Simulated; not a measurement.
# Zr3N4 (R-3m): the dielectric response by several routes

Wanted: ε∞ of Zr3N4 (R-3m) from perturbation theory, a sum over states and the RPA step of G0W0, with cost.

Calculated with an electronic-structure code; linear response on LDA, plane waves, PAW.

This is a report of a sequence of runs, with most program output left out.

### 1. The structure

It takes space group R-3m (No. 166, trigonal). The conventional cell has a = 3.435 Å, b = 3.435 Å, c = 25.352 Å, α = 90.00°, β = 90.00°, γ = 120.00°. Nearest to Zr lie 7 N at 2.05 to 2.60 Å. Zr has 6 N at 2.29 Å nearest. Nearest to N lie 6 Zr at 2.29 to 2.60 Å. N has 4 Zr at 2.05 to 2.28 Å nearest. Farther neighbours and most contacts between anions are not listed.

Structure file:

```
Zr N
1.0
     1.71772    0.99173    8.45069
    -1.71772    0.99173    8.45069
     0.00000   -1.98345    8.45069
Zr N
3 4
Direct
  0.22195 0.22195 0.22195
  0.77805 0.77805 0.77805
  0.00000 0.00000 0.00000
  0.62178 0.62178 0.62178
  0.86794 0.86794 0.86794
  0.13206 0.13206 0.13206
  0.37822 0.37822 0.37822
```

The cell and positions are those that the Materials Project relaxed with its own functionals (PBE, PBE+U or r2SCAN), kept fixed.

### 2. Response to a homogeneous field

ε∞ sets how strongly the crystal screens. Perturbation theory gives it with local fields and without a sum over empty bands.

This step: dielectric response by perturbation theory, LDA, plane waves, PAW; PAW set soft_1.

Input file input.yaml:

```yaml
crystal:
  lattice:
    - [1.7177219876, 0.9917272519, 8.4506936434]
    - [-1.7177219876, 0.9917272519, 8.4506936434]
    - [0.0, -1.9834545038, 8.4506936434]
  atoms:
    - { symbol: Zr, position: [0.22195289, 0.22195289, 0.22195289] }
    - { symbol: Zr, position: [0.77804711, 0.77804711, 0.77804711] }
    - { symbol: Zr, position: [0.0, 0.0, 0.0] }
    - { symbol: "N", position: [0.62178125, 0.62178125, 0.62178125] }
    - { symbol: "N", position: [0.86793999, 0.86793999, 0.86793999] }
    - { symbol: "N", position: [0.13206001, 0.13206001, 0.13206001] }
    - { symbol: "N", position: [0.37821875, 0.37821875, 0.37821875] }
kpoints:
  mp_grid: { grid: [8, 8, 8] }
hamiltonian:
  xc: lda
  pseudopotentials: { kind: paw, paw: { folder: soft_1 }, xc_functional: pbe }
scf:
  occupations: { method: fixed }
dielectric: {}
```

Started as:

```
> dft run input.yaml --threads 4 --pin off --max-ram 138240MiB --backend cuda --events-out ev --progress --plain --runs-dir out --devices 1 --max-vram 26GiB
```

Elapsed: 68 s, on 1 × NVIDIA H100 80GB HBM3 (shared by 3 runs) with 4 threads of AMD EPYC 7R13 (Zen 3), shared host; peak memory 2.8 GiB; 2.7 min of CPU time.

This step gave:

```
stated error of ε∞ : 0.048
```

One over ε∞ averages 0.09, well under the quarter of exact exchange in PBE0, which by this rule of thumb may open the gap too far.

High-frequency dielectric tensor:

```
11.72  0.00  0.00
 0.00 11.72  0.00
 0.00  0.00  9.77
```

Born effective charge (e), principal values of the symmetric part by kind of site:

| atom | atoms with these values | low | middle | high | mean |
| --- | --- | --- | --- | --- | --- |
| Zr1 | 2 | 4.16 | 5.50 | 5.50 | 5.05 |
| Zr3 | 1 | 4.93 | 6.56 | 6.56 | 6.01 |
| N4 | 2 | -4.40 | -4.40 | -3.55 | -4.12 |
| N5 | 2 | -4.37 | -4.37 | -3.08 | -3.94 |

In full for N4:

```
-4.40  0.00  0.00
 0.00 -4.40  0.00
 0.00  0.00 -3.55
```

### 3. Independent-particle spectrum

The independent-particle spectrum shows where the oscillator strength lies, before excitons and local fields.

This step: independent-particle optics on LDA, plane waves, PAW; PAW set soft_1.

input.yaml: that of step 2 with these lines changed.

```diff
@@ -20,2 +20,4 @@
   occupations: { method: fixed }
-dielectric: {}
+  n_extra_bands: 59
+output:
+  optics: { e_range: [0, 25], de: 0.1, sigma: 0.2 }
```

Elapsed: 34 s, on 1 × NVIDIA H100 80GB HBM3 (shared by 3 runs) with 4 threads; peak memory 2.3 GiB.

Numbers from this step:

```yaml
eps_infinity_without_local_fields_xx_yy_zz: 12.17, 12.17, 10.16
electrons_in_the_f_sum_xx_yy_zz: 45.50, 45.50, 45.37
bands_in_the_explicit_sum_the_static_value_is_completed_to_all_bands: 87
```

The sum gives ε∞ = 12.17 and 10.16 without local fields.

The ε₂ has structure finer than the step of the table below, so its rows give means over 1 eV, whole bins alone (the curve runs from 0 to 25 eV). Peaks (eV: height): xx=yy 4.1: 15.6; zz 2.8: 9.78, 4.0: 10.1, 5.8: 11.5, 15.6: 2.46.

Independent particles, no local fields, Gaussian width 0.2 eV. ε₂ against photon energy; means over each step:

| photon energy (eV) | xx=yy | zz |
| --- | --- | --- |
| 1 | 0.292 | 0.0312 |
| 2 | 2.61 | 2.27 |
| 3 | 10.4 | 7.96 |
| 4 | 13.9 | 9.22 |
| 5 | 11.0 | 9.06 |
| 6 | 10.3 | 10.9 |
| 7 | 10.9 | 9.25 |
| 8 | 9.42 | 7.17 |
| 9 | 5.45 | 4.81 |
| 10 | 2.79 | 2.93 |
| 11 | 2.23 | 1.35 |
| 12 | 1.44 | 1.18 |
| 13 | 1.36 | 1.21 |
| 14 | 1.34 | 1.04 |
| 15 | 1.65 | 1.70 |
| 16 | 1.67 | 2.35 |
| 17 | 1.15 | 2.16 |
| 18 | 0.973 | 1.43 |
| 19 | 1.08 | 1.35 |
| 20 | 1.07 | 1.09 |
| 21 | 0.801 | 0.803 |
| 22 | 0.687 | 0.714 |
| 23 | 0.576 | 0.712 |
| 24 | 0.559 | 0.598 |

The loss function has structure finer than the step of the table below, so its rows give means over 1 eV, whole bins alone (the curve runs from 0 to 25 eV). Peaks (eV: height): xx=yy 13.8: 0.831, 17.6: 1.04, 22.1: 1.38; zz 11.9: 0.868, 13.5: 0.929, 21.5: 1.22.

Independent particles, no local fields, Gaussian width 0.2 eV. The loss function by photon energy; means over each step:

| photon energy (eV) | xx=yy | zz |
| --- | --- | --- |
| 1 | 0.00152 | 2.3e-4 |
| 2 | 0.00899 | 0.00927 |
| 3 | 0.0298 | 0.0453 |
| 4 | 0.0521 | 0.0584 |
| 5 | 0.0804 | 0.0740 |
| 6 | 0.0902 | 0.0834 |
| 7 | 0.0897 | 0.108 |
| 8 | 0.0951 | 0.124 |
| 9 | 0.109 | 0.176 |
| 10 | 0.178 | 0.184 |
| 11 | 0.266 | 0.417 |
| 12 | 0.409 | 0.798 |
| 13 | 0.656 | 0.819 |
| 14 | 0.739 | 0.627 |
| 15 | 0.605 | 0.357 |
| 16 | 0.586 | 0.392 |
| 17 | 0.845 | 0.462 |
| 18 | 1.01 | 0.700 |
| 19 | 0.869 | 0.731 |
| 20 | 0.931 | 0.939 |
| 21 | 1.20 | 1.17 |
| 22 | 1.30 | 1.07 |
| 23 | 1.16 | 0.963 |
| 24 | 0.956 | 0.981 |

### 4. RPA screening from the G0W0 run

Now the one-shot GW correction: screening in the RPA, then the self-energy of the levels asked for. This step takes PAW set soft_1 files.

This step: G0W0 on LDA, plane waves, PAW; PAW set soft_1.

input.yaml: that of step 3 with these lines changed.

```diff
@@ -14,3 +14,3 @@
 kpoints:
-  mp_grid: { grid: [8, 8, 8] }
+  mp_grid: { grid: [6, 6, 6] }
 hamiltonian:
@@ -20,4 +20,7 @@
   occupations: { method: fixed }
-  n_extra_bands: 59
-output:
-  optics: { e_range: [0, 25], de: 0.1, sigma: 0.2 }
+gw:
+  n_empty_bands: 684
+  ecut_chi: 230.0
+  qp_bands: [v2, c2]
+  qp_kpoints: band_edges
+  screening: { model: contour_deformation }
```

Wall time 5.4 min (1 × NVIDIA H100 80GB HBM3 (shared by 3 runs) with 4 threads); peak memory 4.1 GiB; 10 min of CPU time.

Numbers from this step:

```
bands summed                                 : 712
RPA ε∞ on this mesh (eigenvalues)            : 9.492, 11.78, 11.78
plane waves in the screening matrix          : 699
G0W0 gap on the mesh                         : 1.725 eV
k of the valence top                         : 0, 0, 0
k of the conduction bottom                   : 0, -0.5, -0.5
starting gap on the mesh                     : 1.038 eV
least direct G0W0 gap on the computed points : 1.931 eV
```

The gap on the mesh goes from 1.04 eV to 1.73 eV, a correction of +0.69 eV. Between the two edge states, bare exchange in place of the xc potential would open the gap by 7.33 eV, and correlation takes back 6.64 eV.

Mean over the mesh in bins of 0.25 1/Å. Table of static inverse dielectric function, diagonal by length of q+G:

length of q+G (Å⁻¹), static inverse dielectric function, diagonal and a bar from the least value:
```
     0.12      0.108 
     0.35      0.116 
     0.76      0.192 ###
     1.01      0.252 #####
     1.51      0.392 ##########
     1.76      0.461 ############
     2.25      0.585 ################
     2.50      0.640 ##################
     3.00      0.726 #####################
     3.25      0.759 ######################
     3.75      0.814 ########################
     4.01      0.837 #########################
     4.50      0.875 ##########################
     4.75      0.891 ###########################
     5.25      0.919 ############################
     5.51      0.930 ############################
     6.00      0.948 #############################
     6.25      0.956 #############################
     6.75      0.969 #############################
     7.00      0.974 ##############################
     7.50      0.982 ##############################
     7.70      0.984 ##############################
```

### 5. The values together

Times are wall times on 1 × NVIDIA H100 80GB HBM3 (shared by 3 runs) with 4 threads of AMD EPYC 7R13 (Zen 3), shared host, good to a factor of about two.

| method | mesh | ε∞, low | middle | high | mean | time |
| --- | --- | --- | --- | --- | --- | --- |
| perturbation theory (local fields and xc kernel) | 8×8×8 (response on 1000 points) | 9.77 | 11.72 | 11.72 | 11.07 | 68 s |
| sum over states (no local fields) | 8×8×8 | 10.16 | 12.17 | 12.17 | 11.50 | 34 s |
| RPA with local fields, on the GW mesh | 6×6×6 | 9.49 | 11.78 | 11.78 | 11.02 | 5.4 min |

### 6. Results

| Quantity | Value |
| --- | --- |
| perturbation theory (local fields and xc kernel) | 9.77, 11.72, 11.72 |
| sum over states (no local fields) | 10.16, 12.17, 12.17 |
| RPA with local fields, on the GW mesh | 9.49, 11.78, 11.78 |

In words: Mean Born effective charge: Zr1 5.05, Zr3 6.01, N4 -4.12, N5 -3.94 e. The ε₂ (xx=yy) has its highest peak at 4.1 eV. The most distinct maxima of the loss function (xx=yy) lie at 13.8, 17.6 and 22.1 eV, the highest at 22.1 eV. The sum without local fields gives 11.50 in the mean against 11.07 by perturbation theory; local fields lower ε∞ and the xc kernel gives part of it back, though the sum also carries the error of its own mesh. The RPA values on the 6×6×6 mesh average 1.00 times those of perturbation theory (means 11.02 and 11.07, which can hide unlike anisotropies). Without the xc kernel RPA should lie a little lower; here the means agree. LDA usually puts the gap too low, which tends to raise ε∞. Ions are clamped, so the lattice part of the static constant is not in these numbers.

[Paths, hosts, dates, memory and timing lines, banners, echoed tables and standing remarks are left out of the program output.]

[Logs are printed without paths, hosts, clocks, repeated set-up lines and the standing remarks that a program may print on its own settings, such as how far it seeks lower states.]

[Runs of the session that timed out or met a known fault of the program may be left out.]

[Cells called generated may have been cut or substituted from an entry of the Crystallography Open Database or the Materials Project.]

[Hosts, paths, dates, database ids (printed as entryN), source tags and the programs' standing remarks are cut or masked in the printed files.]
